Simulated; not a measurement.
# V_F-V_Mg in MgF2 (P4_2/mnm), charge +1

One charge state (+1) of a complex in MgF2 (P4_2/mnm), run in a cell of 72 host atoms with 1 F and 1 Mg taken out.

Method: plane-wave PAW DFT, PBEsol; relaxation and single points of a defect supercell at fixed charge in a uniform background.

### 1. Set-up

The cell holds 70 atoms: 23 Mg and 47 F. Cell: a = 9.279 Å, b = 9.279 Å, c = 9.191 Å, α = 90.0°, β = 90.0°, γ = 90.0°. It derives from MgF2 (space group P4_2/mnm). Nearest the centre at fractional (0.326, 0.674, 0.500): F31 at 2.24 Å, F26 at 2.24 Å, F27 at 2.24 Å, F33 at 2.24 Å, Mg60 at 2.75 Å, Mg66 at 2.75 Å, F28 at 2.99 Å, F32 at 3.22 Å. The cell carries charge +1.

Coordinates:

```xyz
70
Lattice="9.2787 0.0000 0.0000 0.0000 9.2787 0.0000 0.0000 0.0000 9.1909" Properties=species:S:1:pos:R:3 pbc="T T T"
Mg    2.3197    2.3197    1.5318
Mg    0.0000    0.0000    0.0000
F     3.2315    3.2315    0.0000
F     3.7276    0.9118    1.5318
F     1.4079    1.4079    0.0000
F     0.9118    3.7276    1.5318
Mg    2.3197    2.3197    4.5955
Mg    0.0000    0.0000    3.0636
F     3.2315    3.2315    3.0636
F     3.7276    0.9118    4.5955
F     1.4079    1.4079    3.0636
F     0.9118    3.7276    4.5955
Mg    2.3197    2.3197    7.6591
Mg    0.0000    0.0000    6.1273
F     3.2315    3.2315    6.1273
F     3.7276    0.9118    7.6591
F     1.4079    1.4079    6.1273
F     0.9118    3.7276    7.6591
Mg    2.3197    6.9591    1.5318
Mg    0.0000    4.6394    0.0000
F     3.2315    7.8709    0.0000
F     3.7276    5.5512    1.5318
F     1.4079    6.0472    0.0000
F     0.9118    8.3669    1.5318
Mg    0.0000    4.6394    3.0636
F     3.2315    7.8709    3.0636
F     1.4079    6.0472    3.0636
F     0.9118    8.3669    4.5955
Mg    2.3197    6.9591    7.6591
Mg    0.0000    4.6394    6.1273
F     3.2315    7.8709    6.1273
F     3.7276    5.5512    7.6591
F     1.4079    6.0472    6.1273
F     0.9118    8.3669    7.6591
Mg    6.9591    2.3197    1.5318
Mg    4.6394    0.0000    0.0000
F     7.8709    3.2315    0.0000
F     8.3669    0.9118    1.5318
F     6.0472    1.4079    0.0000
F     5.5512    3.7276    1.5318
Mg    6.9591    2.3197    4.5955
Mg    4.6394    0.0000    3.0636
F     7.8709    3.2315    3.0636
F     8.3669    0.9118    4.5955
F     6.0472    1.4079    3.0636
F     5.5512    3.7276    4.5955
Mg    6.9591    2.3197    7.6591
Mg    4.6394    0.0000    6.1273
F     7.8709    3.2315    6.1273
F     8.3669    0.9118    7.6591
F     6.0472    1.4079    6.1273
F     5.5512    3.7276    7.6591
Mg    6.9591    6.9591    1.5318
Mg    4.6394    4.6394    0.0000
F     7.8709    7.8709    0.0000
F     8.3669    5.5512    1.5318
F     6.0472    6.0472    0.0000
F     5.5512    8.3669    1.5318
Mg    6.9591    6.9591    4.5955
Mg    4.6394    4.6394    3.0636
F     7.8709    7.8709    3.0636
F     8.3669    5.5512    4.5955
F     6.0472    6.0472    3.0636
F     5.5512    8.3669    4.5955
Mg    6.9591    6.9591    7.6591
Mg    4.6394    4.6394    6.1273
F     7.8709    7.8709    6.1273
F     8.3669    5.5512    7.6591
F     6.0472    6.0472    6.1273
F     5.5512    8.3669    7.6591
```

Screening for the image-charge correction: ε∞ = (2.03, 2.03, 2.06), ε0 = (5.73, 5.73, 4.84), from a response run on this crystal (DFPT, PBEsol) at that run's own cell.

The cell's shortest repeat is 9.2 Å.

### 2. Relaxing the atoms, PBEsol

Random displacements of about 0.05 Å break the site symmetry at the start, so that the relaxation can reach a distorted minimum if there is one. Forces are taken at one point at (¼, ¼, ¼). The cell holds 1 electron fewer than the neutral one, with a uniform background that keeps it neutral on the whole.

File qp1.relax/input.yaml:

```yaml
crystal:
  lattice:
    - [4.63936861, 0.0, 0.0]
    - [0.0, 4.63936861, 0.0]
    - [0.0, 0.0, 3.06364118]
  atoms:
    - { symbol: Mg, position: [0.5, 0.5, 0.5] }
    - { symbol: Mg, position: [0.0, 0.0, 0.0] }
    - { symbol: F, position: [0.69653738, 0.69653738, 0.0] }
    - { symbol: F, position: [0.80346262, 0.19653738, 0.5] }
    - { symbol: F, position: [0.30346262, 0.30346262, 0.0] }
    - { symbol: F, position: [0.19653738, 0.80346262, 0.5] }
  supercell: [2, 2, 3]
  defects: [{ vacancy: 27 }, { vacancy: 24 }]
total_charge: 1
basis:
  ecutwfc: 420
  xc_grid: 2
hamiltonian:
  xc: pbesol
  pseudopotentials: { kind: paw, paw: { folder: soft_1 }, xc_functional: pbe }
kpoints:
  mp_grid: { grid: [1, 1, 1], shift: [0.25, 0.25, 0.25] }
scf:
  occupations: { method: fixed }
  max_iter: 100
output:
  forces: true
  charged_corrections:
    epsilon: [2.03, 2.03, 2.06]
    static_epsilon: [5.73, 5.73, 4.84]
    defect_position: [0.325866, 0.674134, 0.5]
relax:
  f_tol: 0.02
  max_steps: 80
  random_displacement: { amplitude: 0.05, seed: 3141 }
checkpoint:
  write: "../qp1.relax.run"
  compress: false
  write_wavefunctions: true
  write_every: 100000
```

Launch:

```
dft run input.yaml --threads 8 --pin off --max-ram 15073MiB --backend cpu --events-out ev --progress --plain --runs-dir out
```

Numbers of over 12 decimals in the logs are rounded to 6 here.

The log of the run:

```text
[... repeated set-up lines and file paths are left out, and long positions are rounded to six places ...]
Engine: dft, aarch64-unknown-linux-gnu
Pseudopotentials: kind: paw
Pseudopotential: Mg, paw, valence charge 10, recommended cutoff 420 eV (normal), soft_1/Mg.paw
Pseudopotential: F, paw, valence charge 7, recommended cutoff 420 eV (normal), soft_1/F.paw
Functional definition: PBEsol
  exchange = pbesol_x
  correlation = pbesol_c
Crystal: 70 atoms, lattice volume = 791.292 Å³
Basis set: ecut = 420 eV, 15483 PW (Γ), exchange–correlation on 128×128×128 points (8 copies of the dense FFT grid, shifted against one another)
Bands: 349, of which v1, the nominal top of the filled ones, is band 279 counted from 1 (278 counted from 0)
Symmetry: 1 space group operations
k-points: 1
Non-local potential: Mg, projectors of the file, l = 0: 3, l = 1: 2, l = 2: 1
Non-local potential: F, projectors of the file, l = 0: 2, l = 1: 2, l = 2: 1
PAW form: soft (Blöchl's): semilocal exchange-correlation on the pseudo side does not see the compensation charge
PAW frozen core: Mg, regenerated for the run's functional, and the local potential with it (the file was generated under x = pbe(κ = 0.804, μ = 0.219515), c = pbe(β = 0.066725))
PAW frozen core: F, regenerated for the run's functional, and the local potential with it (the file was generated under x = pbe(κ = 0.804, μ = 0.219515), c = pbe(β = 0.066725))
PAW one-centre angular grid: Mg, 110 points (default); XC on 64 Gauss nodes
PAW one-centre angular grid: F, 110 points (default); XC on 64 Gauss nodes
Initial density: superposition of atomic densities (chi_scale 0.1, normalization cell, long waves kept (reshape's long-wave potential 0.51 eV rms))
Initial wavefunctions: pseudopotential atomic-orbital guess
Functional: x = pbesol(κ = 0.804, μ = 0.123457), c = pbesol(β = 0.046)
SCF iter   1: F=—  HF=-81737.073715 eV  |F-HF|=—  |Δ(HF+E_count)|=         —  Δρ=1.23e-1  dr2=8.93e1  ethr=3.10e-3  ⟨swp⟩=4.0  Hψ=1034  notcnv=0  defer=68
preconditioner: auto → Resta (q_TF=auto, 2.574 Å⁻¹)  ε∞=3.0  [insulator: Δε(μ)=0.289 eV  Ē_g=18.024 eV  n_scr=250 (ndim 8)  ℏωp=25.5 eV  f_vac=0.020  ε∞_Penn≈3.0]
SCF iter   2: F=—  HF=-81716.250017 eV  |F-HF|=—  |Δ(HF+E_count)|=    2.08e1  Δρ=8.39e-2  dr2=5.06e1  ethr=3.10e-3  ⟨swp⟩=3.0  Hψ=776  notcnv=0  defer=67
SCF iter   3: F=—  HF=-81716.835720 eV  |F-HF|=—  |Δ(HF+E_count)|=   5.86e-1  Δρ=7.69e-2  dr2=3.96e1  ethr=3.10e-3  ⟨swp⟩=3.0  Hψ=707  notcnv=0  defer=67
SCF iter   4: F=—  HF=-81713.398986 eV  |F-HF|=—  |Δ(HF+E_count)|=    3.44e0  Δρ=7.45e-2  dr2=3.96e1  ethr=3.10e-3  ⟨swp⟩=2.0  Hψ=561  notcnv=0  defer=68
SCF iter   5: F=—  HF=-81711.104893 eV  |F-HF|=—  |Δ(HF+E_count)|=    2.29e0  Δρ=6.37e-2  dr2=3.01e1  ethr=3.10e-3  ⟨swp⟩=2.0  Hψ=567  notcnv=0  defer=64
SCF iter   6: F=—  HF=-81711.039364 eV  |F-HF|=—  |Δ(HF+E_count)|=   6.55e-2  Δρ=6.57e-2  dr2=3.03e1  ethr=3.10e-3  ⟨swp⟩=2.0  Hψ=561  notcnv=0  defer=68
SCF iter   7: F=—  HF=-81710.495626 eV  |F-HF|=—  |Δ(HF+E_count)|=   5.44e-1  Δρ=6.30e-2  dr2=3.22e1  ethr=3.10e-3  ⟨swp⟩=2.0  Hψ=475  notcnv=0  defer=68
SCF iter   8: F=—  HF=-81709.720676 eV  |F-HF|=—  |Δ(HF+E_count)|=   7.75e-1  Δρ=6.25e-2  dr2=2.67e1  ethr=3.10e-3  ⟨swp⟩=2.0  Hψ=374  notcnv=0  defer=68
SCF iter   9: F=—  HF=-81709.116853 eV  |F-HF|=—  |Δ(HF+E_count)|=   6.04e-1  Δρ=2.85e-2  dr2=9.03e0  ethr=3.10e-3  ⟨swp⟩=2.0  Hψ=476  notcnv=0  defer=68
SCF iter  10: F=—  HF=-81708.422580 eV  |F-HF|=—  |Δ(HF+E_count)|=   6.94e-1  Δρ=2.64e-2  dr2=4.30e0  ethr=1.62e-3  ⟨swp⟩=2.0  Hψ=373  notcnv=0  defer=68
SCF iter  11: F=—  HF=-81708.359238 eV  |F-HF|=—  |Δ(HF+E_count)|=   6.33e-2  Δρ=1.96e-2  dr2=4.53e0  ethr=7.70e-4  ⟨swp⟩=2.0  Hψ=303  notcnv=0  defer=68
SCF iter  12: F=—  HF=-81708.224469 eV  |F-HF|=—  |Δ(HF+E_count)|=   1.35e-1  Δρ=3.63e-2  dr2=9.81e0  ethr=7.70e-4  ⟨swp⟩=2.0  Hψ=374  notcnv=0  defer=68
SCF iter  13: F=—  HF=-81708.070701 eV  |F-HF|=—  |Δ(HF+E_count)|=   1.54e-1  Δρ=3.00e-2  dr2=6.43e0  ethr=7.70e-4  ⟨swp⟩=2.0  Hψ=289  notcnv=0  defer=66
SCF iter  14: F=—  HF=-81708.278684 eV  |F-HF|=—  |Δ(HF+E_count)|=   2.08e-1  Δρ=4.40e-2  dr2=1.45e1  ethr=7.70e-4  ⟨swp⟩=2.0  Hψ=290  notcnv=0  defer=68  recentre
SCF iter  15: F=—  HF=-81708.021805 eV  |F-HF|=—  |Δ(HF+E_count)|=   2.57e-1  Δρ=1.99e-2  dr2=2.64e0  ethr=7.70e-4  ⟨swp⟩=2.0  Hψ=373  notcnv=0  defer=63
SCF iter  16: F=—  HF=-81707.957151 eV  |F-HF|=—  |Δ(HF+E_count)|=   6.47e-2  Δρ=1.11e-2  dr2=1.11e0  ethr=4.73e-4  ⟨swp⟩=1.0  Hψ=288  notcnv=0  defer=61
SCF iter  17: F=—  HF=-81707.961412 eV  |F-HF|=—  |Δ(HF+E_count)|=   4.26e-3  Δρ=3.03e-2  dr2=6.36e0  ethr=1.99e-4  ⟨swp⟩=2.0  Hψ=290  notcnv=0  defer=63  recentre
SCF iter  18: F=—  HF=-81707.943645 eV  |F-HF|=—  |Δ(HF+E_count)|=   1.78e-2  Δρ=2.15e-2  dr2=2.97e0  ethr=1.99e-4  ⟨swp⟩=2.0  Hψ=289  notcnv=0  defer=66
SCF iter  19: F=—  HF=-81707.930914 eV  |F-HF|=—  |Δ(HF+E_count)|=   1.27e-2  Δρ=1.75e-2  dr2=1.93e0  ethr=1.99e-4  ⟨swp⟩=2.0  Hψ=374  notcnv=0  defer=63
SCF iter  20: F=—  HF=-81707.994692 eV  |F-HF|=—  |Δ(HF+E_count)|=   6.38e-2  Δρ=3.32e-2  dr2=6.80e0  ethr=1.99e-4  ⟨swp⟩=2.0  Hψ=289  notcnv=0  defer=61  recentre
SCF iter  21: F=—  HF=-81707.907348 eV  |F-HF|=—  |Δ(HF+E_count)|=   8.73e-2  Δρ=1.86e-2  dr2=2.37e0  ethr=1.99e-4  ⟨swp⟩=2.0  Hψ=289  notcnv=0  defer=61
SCF iter  22: F=—  HF=-81707.923280 eV  |F-HF|=—  |Δ(HF+E_count)|=   1.59e-2  Δρ=2.40e-2  dr2=3.70e0  ethr=1.99e-4  ⟨swp⟩=2.0  Hψ=290  notcnv=0  defer=61
SCF iter  23: F=—  HF=-81707.904120 eV  |F-HF|=—  |Δ(HF+E_count)|=   1.92e-2  Δρ=1.11e-2  dr2=6.80e-1  ethr=1.99e-4  ⟨swp⟩=1.0  Hψ=288  notcnv=0  defer=61
SCF iter  24: F=—  HF=-81707.897495 eV  |F-HF|=—  |Δ(HF+E_count)|=   6.62e-3  Δρ=1.32e-2  dr2=9.67e-1  ethr=1.22e-4  ⟨swp⟩=1.0  Hψ=288  notcnv=0  defer=61
SCF iter  25: F=—  HF=-81707.906006 eV  |F-HF|=—  |Δ(HF+E_count)|=   8.51e-3  Δρ=1.86e-2  dr2=2.06e0  ethr=1.22e-4  ⟨swp⟩=1.0  Hψ=288  notcnv=0  defer=61
SCF iter  26: F=—  HF=-81707.893081 eV  |F-HF|=—  |Δ(HF+E_count)|=   1.29e-2  Δρ=8.36e-3  dr2=3.24e-1  ethr=1.22e-4  ⟨swp⟩=1.0  Hψ=288  notcnv=0  defer=61
SCF iter  27: F=—  HF=-81707.886211 eV  |F-HF|=—  |Δ(HF+E_count)|=   6.87e-3  Δρ=3.80e-3  dr2=8.26e-2  ethr=5.81e-5  ⟨swp⟩=1.0  Hψ=288  notcnv=0  defer=61
SCF iter  28: F=—  HF=-81707.883540 eV  |F-HF|=—  |Δ(HF+E_count)|=   2.67e-3  Δρ=3.81e-3  dr2=6.66e-2  ethr=1.48e-5  ⟨swp⟩=2.0  Hψ=289  notcnv=0  defer=61
SCF iter  29: F=—  HF=-81707.884729 eV  |F-HF|=—  |Δ(HF+E_count)|=   1.19e-3  Δρ=5.40e-3  dr2=1.48e-1  ethr=1.19e-5  ⟨swp⟩=2.0  Hψ=289  notcnv=0  defer=61
[...]
relax step   4: F+E_penalty+E_count = -81709.39835792 eV  Δ(F+E_penalty+E_count) = -1.368e-2 eV  max|allowed force component| = 2.622e-2 eV/Å  Δτ_max = 0.0445 Å  (26 SCF iters, dr2 threshold 2.73e-6 eV, accepted)
SCF iter   1: F=—  HF=-81709.401702 eV  |F-HF|=—  |Δ(HF+E_count)|=         —  Δρ=8.65e-3  dr2=4.42e-1  ethr=3.68e-4  ⟨swp⟩=4.0  Hψ=476  notcnv=0  defer=68
SCF iter   2: F=—  HF=-81710.115625 eV  |F-HF|=—  |Δ(HF+E_count)|=   7.14e-1  Δρ=4.52e-2  dr2=1.55e1  ethr=7.93e-5  ⟨swp⟩=3.0  Hψ=543  notcnv=0  defer=68  recentre
SCF iter   3: F=—  HF=-81709.421299 eV  |F-HF|=—  |Δ(HF+E_count)|=   6.94e-1  Δρ=9.23e-3  dr2=6.16e-1  ethr=7.93e-5  ⟨swp⟩=3.0  Hψ=432  notcnv=0  defer=68
[...]
SCF iter   9: F=—  HF=-81709.398125 eV  |F-HF|=—  |Δ(HF+E_count)|=   9.48e-5  Δρ=3.24e-3  dr2=6.24e-2  ethr=2.88e-6  ⟨swp⟩=1.0  Hψ=284  notcnv=0  defer=65  recentre
[...]
SCF iter  11: F=—  HF=-81709.397553 eV  |F-HF|=—  |Δ(HF+E_count)|=   8.82e-5  Δρ=3.37e-3  dr2=6.42e-2  ethr=2.88e-6  ⟨swp⟩=1.0  Hψ=284  notcnv=0  defer=65  recentre
[...]
SCF iter  16: F=—  HF=-81709.397213 eV  |F-HF|=—  |Δ(HF+E_count)|=   2.45e-5  Δρ=3.63e-4  dr2=8.10e-4  ethr=2.88e-8  ⟨swp⟩=1.0  Hψ=284  notcnv=0  defer=65
SCF iter  17: F=—  HF=-81709.397199 eV  |F-HF|=—  |Δ(HF+E_count)|=   1.38e-5  Δρ=4.21e-4  dr2=8.55e-4  ethr=2.88e-8  ⟨swp⟩=1.0  Hψ=284  notcnv=0  defer=65
SCF iter  18: F=—  HF=-81709.397211 eV  |F-HF|=—  |Δ(HF+E_count)|=   1.23e-5  Δρ=2.71e-4  dr2=3.84e-4  ethr=2.88e-8  ⟨swp⟩=1.0  Hψ=284  notcnv=0  defer=65
SCF iter  19: F=—  HF=-81709.397224 eV  |F-HF|=—  |Δ(HF+E_count)|=   1.26e-5  Δρ=5.64e-4  dr2=1.74e-3  ethr=2.88e-8  ⟨swp⟩=1.0  Hψ=284  notcnv=0  defer=65  recentre
SCF iter  20: F=—  HF=-81709.397200 eV  |F-HF|=—  |Δ(HF+E_count)|=   2.42e-5  Δρ=1.34e-4  dr2=9.11e-5  ethr=2.88e-8  ⟨swp⟩=1.0  Hψ=284  notcnv=0  defer=65
SCF iter  21: F=—  HF=-81709.398835 eV  |F-HF|=—  |Δ(HF+E_count)|=   1.64e-3  Δρ=8.78e-5  dr2=3.86e-5  ethr=1.63e-8  ⟨swp⟩=1.0  Hψ=284  notcnv=0  defer=65
SCF iter  22: F=—  HF=-81709.398835 eV  |F-HF|=—  |Δ(HF+E_count)|=   3.81e-7  Δρ=4.67e-5  dr2=1.23e-5  ethr=6.93e-9  ⟨swp⟩=1.0  Hψ=284  notcnv=0  defer=65
SCF iter  23: F=—  HF=-81709.398835 eV  |F-HF|=—  |Δ(HF+E_count)|=   2.67e-8  Δρ=3.20e-5  dr2=5.85e-6  ethr=2.21e-9  ⟨swp⟩=1.0  Hψ=284  notcnv=0  defer=65
SCF iter  24: F=—  HF=-81709.398835 eV  |F-HF|=—  |Δ(HF+E_count)|=   7.25e-8  Δρ=3.06e-5  dr2=6.75e-6  ethr=1.05e-9  ⟨swp⟩=1.0  Hψ=284  notcnv=0  defer=65
SCF iter  25: F=—  HF=-81709.398835 eV  |F-HF|=—  |Δ(HF+E_count)|=   6.38e-8  Δρ=2.61e-5  dr2=3.98e-6  ethr=1.05e-9  ⟨swp⟩=1.0  Hψ=284  notcnv=0  defer=65
SCF iter  26: F=—  HF=-81709.398835 eV  |F-HF|=—  |Δ(HF+E_count)|=   6.59e-9  Δρ=1.52e-5  dr2=1.04e-6  ethr=7.14e-10  ⟨swp⟩=1.0  Hψ=284  notcnv=0  defer=65
SCF iter  27: F=—  HF=-81709.398835 eV  |F-HF|=—  |Δ(HF+E_count)|=   1.00e-8  Δρ=9.41e-6  dr2=3.68e-7  ethr=1.86e-10  ⟨swp⟩=1.0  Hψ=284  notcnv=0  defer=65
SCF iter  28: F=—  HF=-81709.398835 eV  |F-HF|=—  |Δ(HF+E_count)|=   2.27e-8  Δρ=1.26e-5  dr2=8.49e-7  ethr=6.60e-11  ⟨swp⟩=1.0  Hψ=284  notcnv=0  defer=65  recentre
SCF iter  29: F=—  HF=-81709.398835 eV  |F-HF|=—  |Δ(HF+E_count)|=   1.21e-8  Δρ=1.65e-5  dr2=1.44e-6  ethr=6.60e-11  ⟨swp⟩=1.0  Hψ=284  notcnv=0  defer=65
SCF iter  30: F=-81709.398835 eV  HF=-81709.398835 eV  |F-HF|=2.91e-11  |Δ(HF+E_count)|=   6.21e-9  Δρ=2.45e-6  dr2=2.38e-8  ethr=1.79e-11  ⟨swp⟩=2.0  Hψ=824  notcnv=0
SCF 5 converged in 30 iterations: F = -81709.398835 eV  dr2 = 2.38e-8
relax step   5: F+E_penalty+E_count = -81709.39883519 eV  Δ(F+E_penalty+E_count) = -4.773e-4 eV  max|allowed force component| = 1.656e-2 eV/Å  Δτ_max = 0.0229 Å  (30 SCF iters, accepted)
NSCF: frozen V_eff on 1 k-points
the band table was solved once a step of the walk had ended and its energy, with any forces and stress, was formed, with the checks that follow a solve (1487 applications of the Hamiltonian). They found nothing against the state; [...]
SCF converged after 30 iterations
Free energy (F): -81709.398835 eV
Harris-Foulkes:  -81709.398835 eV  (|F-HF|=2.91e-11)
Internal energy: -81709.398835 eV  (E = F + TS)
E sigma→0 (E₀):  -81709.398835 eV
Fermi energy:    1.728910 eV
--- Per-component energies (eV) ---
  E_band       = -9728.054778
  E_kinetic    = 10953.414116
  E_local      = -66638.504427  (includes V_loc(G=0)·N_el)
  E_nonlocal   = 8604.150324
  E_hartree    = 23576.666162
  E_xc         = -4190.230836
  E_vxc        = -5411.602129  (∫ρ·V_xc dr)
  E_paw        = -15980.646598  (= ΣΔE_a)
  E_vpaw       = -4388.876110  (= ΣTr[D̂ρ^β])
  E_aug_tail   = 0.028799  (compensation charges beyond the density's cutoff)
  E_ewald      = -38037.625014
  E_core_change = 3.348639  (= ΣΔE_core)
  E_smearing   = -0.000000  (= −TS)
  E_closure    = -0.000000  (closes the sum)
  E_deformation_potential = 12.411499  (in the stress; not in F)
  Σ components = -81709.398835   (vs F -81709.398835, Δ=0.00e0)
--- Forces (eV/Å), atoms counted from 1 ---
  atom   1  Mg    -0.00774458     0.00451954     0.00152615
  atom   2  Mg     0.00696020    -0.00488001     0.00341979
  [... 16 atoms left out ...]
  atom  19  Mg     0.00323752    -0.00516538     0.00099158
  [... 2 atoms left out ...]
  atom  22  F     -0.00795293    -0.00459095     0.00238384
  [... 3 atoms left out ...]
  atom  26  F      0.01451533    -0.00192790    -0.00454191
  atom  27  F     -0.00302288     0.00588931     0.00189084
  atom  28  F      0.00205530     0.00603644    -0.00592320
  [... 2 atoms left out ...]
  atom  31  F     -0.01454315     0.00765135    -0.00582896
  atom  32  F      0.00754237     0.00651137     0.00383010
  atom  33  F     -0.00142232    -0.01656319     0.00600701
  [... 26 atoms left out ...]
  atom  60  Mg     0.00457872     0.00196078     0.01116957
  [... 5 atoms left out ...]
  atom  66  Mg    -0.00806780    -0.00624456    -0.01138424
  [... 4 atoms left out ...]
  max |Σ_I F_I| component: 3.03e-5 eV/Å
--- Charged-cell corrections in eV (Makov–Payne, q = +1.000 e, ε = [5.730, 5.730, 4.840]) ---
  F (periodic)     = -81709.398835  (uncorrected; the corrections below are reported, never added to it)
  E_corr1          = +0.406973  (monopole, q²α_M/2ε̄L, of the cell on which ε is isotropic)
  F Makov-Payne    = -81708.991862  (F + E_corr1; no measured alignment; for a localised charge, not one spread in a band: unchecked)
  no potential alignment in this run, which stands beside a crystal: run the host's input off dft write-host-input, and read the two finished runs by dft place-levels (neither reads a slab, a wire or a sheet, whose cell leaves a vacuum)
--- Band table (eV) ---
  k-point 0: bands = ["-69.1723", "-69.1712", "-68.7756", "-68.6695", [... 341 left out ...] "17.3736", "17.4318", "17.4771", "17.4990"]
--- Relaxed structure (5 steps of the walk, 5 accepted, 0 SCFs on fresh bases) ---
  F+E_penalty+E_count = -81709.39883519 eV   max|allowed force component| = 1.656e-2 eV/Å
  atoms:
    - { symbol: Mg, position: [0.249261, 0.250906, 0.166967] }
    - { symbol: Mg, position: [0.000955, -0.001530, 0.000229] }
    [... 16 atoms left out ...]
    - { symbol: Mg, position: [0.250596, 0.748967, 0.170715] }
    [... 2 atoms left out ...]
    - { symbol: F, position: [0.403984, 0.595010, 0.168237] }
    [... 3 atoms left out ...]
    - { symbol: F, position: [0.360841, 0.849372, 0.317836] }
    - { symbol: F, position: [0.146628, 0.642451, 0.318062] }
    - { symbol: F, position: [0.097283, 0.901770, 0.500264] }
    [... 2 atoms left out ...]
    - { symbol: F, position: [0.357666, 0.852437, 0.682987] }
    - { symbol: F, position: [0.404496, 0.595363, 0.832483] }
    - { symbol: F, position: [0.150285, 0.638709, 0.682903] }
    [... 26 atoms left out ...]
    - { symbol: Mg, position: [0.509952, 0.489533, 0.319093] }
    [... 5 atoms left out ...]
    - { symbol: Mg, position: [0.510127, 0.489458, 0.681685] }
    [... 4 atoms left out ...]
```

Elapsed: 88 s, on 8 threads of Arm Neoverse V2, shared host; peak memory 1.8 GiB.

Relaxation path:

```csv
step,energy less that of the first step (eV),largest force component (eV/Å)
1,0.0000,2.0879
2,-0.8041,1.0522
3,-1.5006,0.2092
4,-1.5143,0.0262
5,-1.5148,0.0166
```

The atoms that moved most (Å, from the sites as typed, ahead of the random displacement, the mean shift of all atoms taken out):

```
atom      dx      dy      dz  length
Mg66   0.093  -0.093   0.134   0.188
 F26   0.116   0.015  -0.146   0.187
Mg60   0.092  -0.092  -0.135   0.187
 F33  -0.014  -0.116   0.146   0.186
 F31   0.087   0.044   0.146   0.176
 F27  -0.048  -0.081  -0.144   0.172
 F46  -0.104   0.104   0.000   0.147
 F52   0.043  -0.040   0.081   0.100
```

The largest force component ends at 0.0166 eV/Å, within the tolerance of 0.02 eV/Å. The energy fell by 1.51 eV, counted from the randomly displaced start.

Neighbours of the ideal centre at the end:

| atom | distance (Å) |
| --- | --- |
| F26 | 2.356 |
| F33 | 2.364 |
| F27 | 2.377 |
| F31 | 2.378 |
| Mg60 | 2.935 |
| Mg66 | 2.941 |
| F28 | 2.993 |
| Mg19 | 3.183 |
| Mg29 | 3.190 |
| F22 | 3.219 |
| F32 | 3.226 |

[end of part 1 of 2]

[Logs are printed without paths, hosts, clocks, repeated set-up lines and the standing remarks that a program may print on its own settings, such as how far it seeks lower states.]

[Hosts, paths, dates, database ids (printed as entryN), source tags and the programs' standing remarks are cut or masked in the printed files.]

[A defect's name tells the site on which it was built; relaxed atoms can leave that site.]

[For some hosts the program warned that the k-mesh of the response run may be too coarse for force constants and the static dielectric constant; such warnings are not shown here.]
